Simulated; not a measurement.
Related calculations, starting from InP (F-43m).

```xyz
2
Lattice="0.0000 2.9343 2.9343 2.9343 0.0000 2.9343 2.9343 2.9343 0.0000" Properties=species:S:1:pos:R:3 pbc="T T T"
In    0.0000    0.0000    0.0000
P     1.4672    1.4672    1.4672
```

The cell and positions come from the Crystallography Open Database and are kept as given unless a step says otherwise.

Gaps on one mesh (6×6×6 mesh, 210 empty bands, screening to 150 eV, PAW set soft_1 files) as the start is changed. Program: an electronic-structure code.

```
          run  U (eV)  start gap (eV)  G0W0 gap (eV)
          PBE       0           0.690          1.187
PBE+U(In-d,2)       2           0.710          1.202
PBE+U(In-d,8)       8           0.756          1.243
```

**Question.** Fit the last column against U by a straight line and predict the withheld run, PBE+U(In-d,3) (U = 3). How good is the prediction?

Least squares: the means are x = 3.333 and y = 1.211 eV; Σ(x − x̄)(y − ȳ) = 0.241 and Σ(x − x̄)² = 34.67, so the slope is 0.006951.

G0W0: 1.188 +0.00695 x eV, with an r.m.s. residual of 0.000 eV. It predicts 1.208 eV; the run gave 1.209 eV, a miss of +0.001 eV, 2 % of the range of the series. The prediction is good.

The slopes are 0.008 (start) and 0.007 (G0W0) eV per unit.

Limits: not at the basis limit; no spin-orbit coupling; coarse k mesh.

Wall times in the study that this comes from, which may hold more runs than are used here (G0W0, InP, 2 atoms, k-mesh 6×6×6, cutoff 420 eV, 210 empty bands, screening cutoff 150 eV, contour deformation), all on 1 × NVIDIA H100 80GB HBM3 (shared by up to 6 runs) with 3 threads of AMD EPYC 7R13 (Zen 3), shared host:

| level | runs | wall time |
| --- | --- | --- |
| PBE | 1 | 15 s |
| PBE+U | 3 | 16 to 33 s each |

[Paths, hosts, dates, memory and timing lines, banners, echoed tables and standing remarks are left out of the program output.]

[Logs are printed without paths, hosts, clocks, repeated set-up lines and the standing remarks that a program may print on its own settings, such as how far it seeks lower states.]

[Runs of the session that timed out or met a known fault of the program may be left out.]

[Cells called generated may have been cut or substituted from an entry of the Crystallography Open Database or the Materials Project.]

[Hosts, paths, dates, database ids (printed as entryN), source tags and the programs' standing remarks are cut or masked in the printed files.]
